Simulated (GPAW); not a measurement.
BaO2 (I4/mmm), treated twice.

The structure is tetragonal, space group I4/mmm (No. 139). Conventional cell: a = 3.802 Å, b = 3.802 Å, c = 6.779 Å, α = 90.00°, β = 90.00°, γ = 90.00°. Ba has 10 O at 2.65 to 2.79 Å nearest. Nearest to O lie 1 O at 1.48 Å and 5 Ba at 2.65 to 2.79 Å. Farther neighbours and most contacts between anions are not listed.

```cif
data_structure
_symmetry_space_group_name_H-M 'P 1'
_symmetry_Int_Tables_number 1
_cell_length_a 4.3259
_cell_length_b 4.3259
_cell_length_c 4.3259
_cell_angle_alpha 127.869
_cell_angle_beta 127.869
_cell_angle_gamma 76.838
_cell_volume 48.98
loop_
_atom_site_label
_atom_site_type_symbol
_atom_site_fract_x
_atom_site_fract_y
_atom_site_fract_z
_atom_site_occupancy
Ba1 Ba 0.00000 0.00000 0.00000 1
O2 O 0.39070 0.39070 0.00000 1
O3 O 0.60930 0.60930 0.00000 1
```

The cell and positions come from the Crystallography Open Database and are kept as given unless a step says otherwise. Spin-orbit coupling is left out unless a run names it.

The first (GPAW, G0W0 on LDA, PAW, 4×4×4 mesh, 146 bands, screening to 120 eV, Godby-Needs plasmon pole) moved the gap on the mesh from 1.97 eV to 3.80 eV.

What gap does the second give (GPAW, G0W0 on LDA, PAW, 4×4×4 mesh, 146 bands, screening to 120 eV, full frequency, Hilbert transform)?

3.83 eV, that is +0.04 eV from the first. These two treatments agree here; that need not hold for other pole counts or grids.

These stock PAW sets were not made for GW.

In the G0W0 run levels were corrected at 2 k points alone, so a gap called «on the mesh» is the least over those, and an edge elsewhere would be missed.

Wall times in the study that this comes from, which may hold more runs than are used here (GPAW, LDA, BaO2, 3 atoms, cutoff 600 eV), all on 4 MPI ranks of Arm Neoverse V2, shared host:

| run | k-mesh | bands | screening cutoff | frequencies | wall time |
| --- | --- | --- | --- | --- | --- |
| SCF | 8×8×8 | – | – | – | 9.1 s |
| states at fixed density | 4×4×4 | 324 | – | – | 22 s |
| G0W0 | 4×4×4 | 146 | 120 eV | plasmon pole | 55 s |
| G0W0 | 4×4×4 | 146 | 120 eV | full frequency | 90 s |

Each time is that of one step. Some steps read the files of earlier runs, which need not all be listed here.

[Paths, hosts, dates, memory and timing lines, banners, echoed tables and standing remarks are left out of the program output.]

[Logs are printed without paths, hosts, clocks, repeated set-up lines and the standing remarks that a program may print on its own settings, such as how far it seeks lower states.]

[Runs of the session that timed out or met a known fault of the program may be left out.]

[Hosts, paths, dates, database ids (printed as entryN), source tags and the programs' standing remarks are cut or masked in the printed files.]
